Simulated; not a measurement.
# Simulated XPS, UPS and emission spectra of PtAs2, part 2 of 2

What would valence photoemission of PtAs2 look like, and what sets its shape?

DFT, PBEsol, plane-wave PAW, default files, scalar-relativistic (the session's first sound run).

So far. Step 3 (With spin–orbit coupling): The two runs differ clearly in the least direct gap on the path: 0.973 eV against 1.02 eV.

### Step 4. With LDA (continued)

The electronic bands at the labelled points (eV, zero at the valence-band maximum; v1 is the highest filled band, c1 the lowest empty one):

```tsv
point	v4	v3	v2	v1	c1	c2	c3	c4
Γ	-2.47	-0.98	-0.98	-0.98	0.67	0.67	0.67	1.57
halfway	-1.66	-1.19	-0.96	-0.20	0.81	0.82	0.86	1.98
X	-1.24	-1.24	-0.84	-0.84	1.49	1.49	1.65	1.65
halfway	-0.96	-0.96	-0.68	-0.68	1.41	1.41	1.55	1.55
M	-0.58	-0.58	-0.58	-0.58	1.97	1.97	1.97	1.97
halfway	-1.69	-1.18	-0.82	-0.29	0.88	1.07	1.37	2.32
Γ	-2.47	-0.98	-0.98	-0.98	0.67	0.67	0.67	1.57
halfway	-1.75	-1.11	-0.65	-0.65	0.90	1.75	1.75	2.18
R	-0.74	-0.74	-0.74	-0.74	0.25	0.25	0.25	0.25
halfway	-1.34	-1.34	-0.70	-0.70	1.27	1.27	2.07	2.07
X	-1.24	-1.24	-0.84	-0.84	1.49	1.49	1.65	1.65
jump to R	-0.74	-0.74	-0.74	-0.74	0.25	0.25	0.25	0.25
halfway	-0.72	-0.72	-0.72	-0.72	1.18	1.18	1.18	1.18
M	-0.58	-0.58	-0.58	-0.58	1.97	1.97	1.97	1.97
halfway	-1.19	-1.19	-0.76	-0.76	1.39	1.39	1.98	1.98
X1	-1.24	-1.24	-0.84	-0.84	1.49	1.49	1.65	1.65
```

Of the projections kept (Pt s, Pt d, As s, As p, not projected), the largest for each band there; the rest of the weight can lie on other orbitals:

```tsv
point	v4	v3	v2	v1	c1	c2	c3	c4
Γ	Pt d 0.74	As p 0.92	As p 0.92	As p 0.92	Pt d 0.45	Pt d 0.45	Pt d 0.45	As p 0.86
X	As p 0.62	As p 0.62	As p 0.78	As p 0.78	As p 0.57	As p 0.57	As p 0.62	As p 0.62
M	As p 0.77	As p 0.77	As p 0.77	As p 0.77	As p 0.58	As p 0.58	As p 0.58	As p 0.58
Γ	Pt d 0.74	As p 0.92	As p 0.92	As p 0.92	Pt d 0.45	Pt d 0.45	Pt d 0.45	As p 0.86
R	As p 0.92	As p 0.92	As p 0.92	As p 0.92	Pt d 0.49	Pt d 0.49	Pt d 0.49	Pt d 0.49
X	As p 0.62	As p 0.62	As p 0.78	As p 0.78	As p 0.57	As p 0.57	As p 0.62	As p 0.62
```

The two runs compared:

```tsv
quantity	this run	base run	difference
gap on the path (eV)	0.2073	0.2576	-0.0503
least direct gap on the path (eV)	0.9878	1.0246	-0.0368
gap on the k-mesh (eV)	0.25118	0.29866	-0.0475
```

One result that differs is the gap on the path, 0.207 eV against 0.258 eV.

### Step 5. Other settings: scf.convergence.dr2_threshold = 1e-08

This step: DFT, PBEsol, plane-wave PAW, default files, scalar-relativistic; changed: scf.convergence.dr2_threshold = 1e-08.

Some settings are changed to see whether the read-outs move.

input.yaml

```yaml
crystal:
  lattice:
    - [5.9665, 0.0, 0.0]
    - [0.0, 5.9665, 0.0]
    - [0.0, 0.0, 5.9665]
  atoms:
    - { symbol: Pt, position: [0.0, 0.5, 0.5] }
    - { symbol: Pt, position: [0.5, 0.5, 0.0] }
    - { symbol: Pt, position: [0.5, 0.0, 0.5] }
    - { symbol: Pt, position: [0.0, 0.0, 0.0] }
    - { symbol: As, position: [0.383, 0.117, 0.883] }
    - { symbol: As, position: [0.117, 0.883, 0.383] }
    - { symbol: As, position: [0.883, 0.383, 0.117] }
    - { symbol: As, position: [0.617, 0.617, 0.617] }
    - { symbol: As, position: [0.617, 0.883, 0.117] }
    - { symbol: As, position: [0.883, 0.117, 0.617] }
    - { symbol: As, position: [0.117, 0.617, 0.883] }
    - { symbol: As, position: [0.383, 0.383, 0.383] }
kpoints:
  mp_grid: { grid: [6, 6, 6] }
scf:
  occupations: { method: fermi_dirac, width: 0.05 }
  n_extra_bands: 28
  convergence: { dr2_threshold: 1.0e-08 }
hamiltonian:
  xc: pbesol
  pseudopotentials: { kind: paw }
output:
  forces: true
  stress: true
  dos:
    projected: true
    de: 0.05
    e_range: [-36, 12]
    nscf_kmesh: { grid: [10, 10, 10] }
```

Launch:

```console
> dft run input.yaml --threads 4 --pin off --max-ram 8192MiB --backend cpu --events-out ev --progress --plain --runs-dir out
```

Wall time 11 s (4 threads of AMD EPYC 9B45 (Zen 5), shared host); peak memory 1.5 GiB.

Numbers from this step:

```
free energy                                    : -88046.0553 eV
energy at zero smearing                        : -88046.0546 eV
smearing term TS                               : 0.001279 eV
Fermi energy                                   : 15.34 eV
pressure                                       : 1.124 GPa
gap on the k-mesh                              : 0.2987 eV
share of occupied states in no projected shell : 0.0057 of the occupied states in the window
```

The DOS has structure finer than the step of the table below, so its rows give means over 2 eV, whole bins alone (the curve runs from -35.8 to 9.01 eV). Peaks (eV: height): total -35.7: 560; Pt 5d -5.8: 9.83, -4.1: 12.1, -3.5: 29.0, -2.1: 5.39; As 4p -6.5: 8.98, -5.8: 7.98, -0.9: 8.03, 3.9: 9.19; As 4s -12.2: 9.88, -10.1: 9.38; Pt 6s -10.5: 0.751, -6.5: 1.48, -5.8: 0.739, 6.1: 3.01.

* holds the states left over by the projection beside any projected weight of its own. The DOS by E, zero at the valence-band maximum; means over each step; values in states/eV/cell:

```tsv
E (eV)	total	Pt 5d	As 4p	As 4s	Pt 6s	Pt 6p*	As 3d
-16	0	0	0	0	0	0	0
-14	1.00	0.00949	0.100	0.664	0.227	0.00159	0
-12	3.02	0.211	0.346	2.29	0.156	0.00746	0
-10	3.96	0.474	0.417	2.81	0.237	0.0239	6.7e-4
-8	0.0177	6.3e-4	9.1e-4	0.0157	2.7e-4	2.2e-4	0
-6	8.78	4.10	4.01	0.184	0.441	0.0445	0.00252
-4	13.4	9.90	2.58	0.444	0.365	0.127	0.00477
-2	7.61	2.67	4.28	0.327	0.105	0.224	0.00216
0	2.90	0.466	2.07	0.192	0.0308	0.139	0
2	5.39	1.25	3.23	0.515	0.104	0.284	0.00119
4	5.81	0.637	4.23	0.244	0.179	0.516	0.00145
6	4.23	0.0717	1.21	0.150	1.19	1.61	9.5e-4
8	6.49	0.0578	0.478	0.0447	0.310	5.60	0
```

Side by side:

```tsv
quantity	this run	base run	difference
gap on the k-mesh (eV)	0.29867	0.29866	6.5e-6
```

The gap on the k-mesh moves by 0.00 eV at most against the base run, and the converged energy is the same to the last digits.

### Step 6. What came out

```json
{
 "least gap on the mesh and the path": "0.26 eV",
 "strongest listed peak within 13 eV of the zero, at 1486.7 eV": "3.6 eV binding, mostly Pt 5d",
 "strongest listed peak within 13 eV of the zero, at 21.2 eV": "3.6 eV binding, mostly Pt 5d",
 "Pt 5d centre of the filled part": "-4.31 eV (8.8 states an atom)",
 "PBEsol (20 s on 4 threads)": "gap 0.26 eV, highest Al Kα peak within 13 eV at 3.6 eV (Pt 5d)",
 "spin–orbit (6.5 min on 4 threads)": "gap 0.28 eV, highest Al Kα peak within 13 eV at 3.8 eV (Pt 5d)",
 "LDA (20 s on 4 threads)": "gap 0.21 eV, highest Al Kα peak within 13 eV at 3.5 eV (Pt 5d)",
 "other settings (11 s on 4 threads)": "gap 0.30 eV, highest Al Kα peak within 13 eV at 3.5 eV (Pt 5d)"
}
```

PtAs2 is an insulator or semiconductor at the base level (gap 0.26 eV), and its valence spectrum changes with photon energy as the shells' cross sections do. At 21.2 eV the valence spectrum has its highest listed peaks within 10.8 eV at 1.0 eV (As 4p), 2.0 eV (As 4p), 3.6 eV (Pt 5d) and 5.8 eV (Pt 5d). At 1486.7 eV the valence spectrum has its highest listed peaks within 13 eV at 2.1 eV (Pt 5d), 3.6 eV (Pt 5d) and 5.7 eV (Pt 5d). The shell named is the one with most of the intensity, cross sections included, not always the one with most states there. In the main run, from 1486.7 eV towards hard X-rays the As 4s share grows by 20 points, as its cross section falls more slowly with photon energy than those of the shells it gains on. With spin-orbit coupling on, the gap on the path stays within 0.02 eV. With LDA, the gap on the path moves from 0.26 to 0.21 eV. At 21.2 eV the area is led by Pt 5d (57 %), at 9251.7 eV by Pt 5d (58 %). These are Kohn–Sham levels; self-energy shifts and satellites are missing. Semilocal functionals underbind filled localised shells, so the As 3d peak should lie deeper in a measurement, and spin–orbit coupling splits d and f lines of heavy atoms. Each run has its own recipe for the spectra (widths, photon energies, in some runs the light), so peak heights and places can differ between runs for that reason too. Semilocal Kohn–Sham gaps are too small as a rule.

[Logs are printed without paths, hosts, clocks, repeated set-up lines and the standing remarks that a program may print on its own settings, such as how far it seeks lower states.]

[Hosts, paths, dates, database ids (printed as entryN), source tags and the programs' standing remarks are cut or masked in the printed files.]

[Maps of the electrostatic potential energy from the program leave out the sawtooth potential of an applied field or a dipole correction, so their vacuum need not be flat; work functions include it.]

[Peak lists hold at most the 14 tallest peaks of each spectrum; further lines can be left out.]
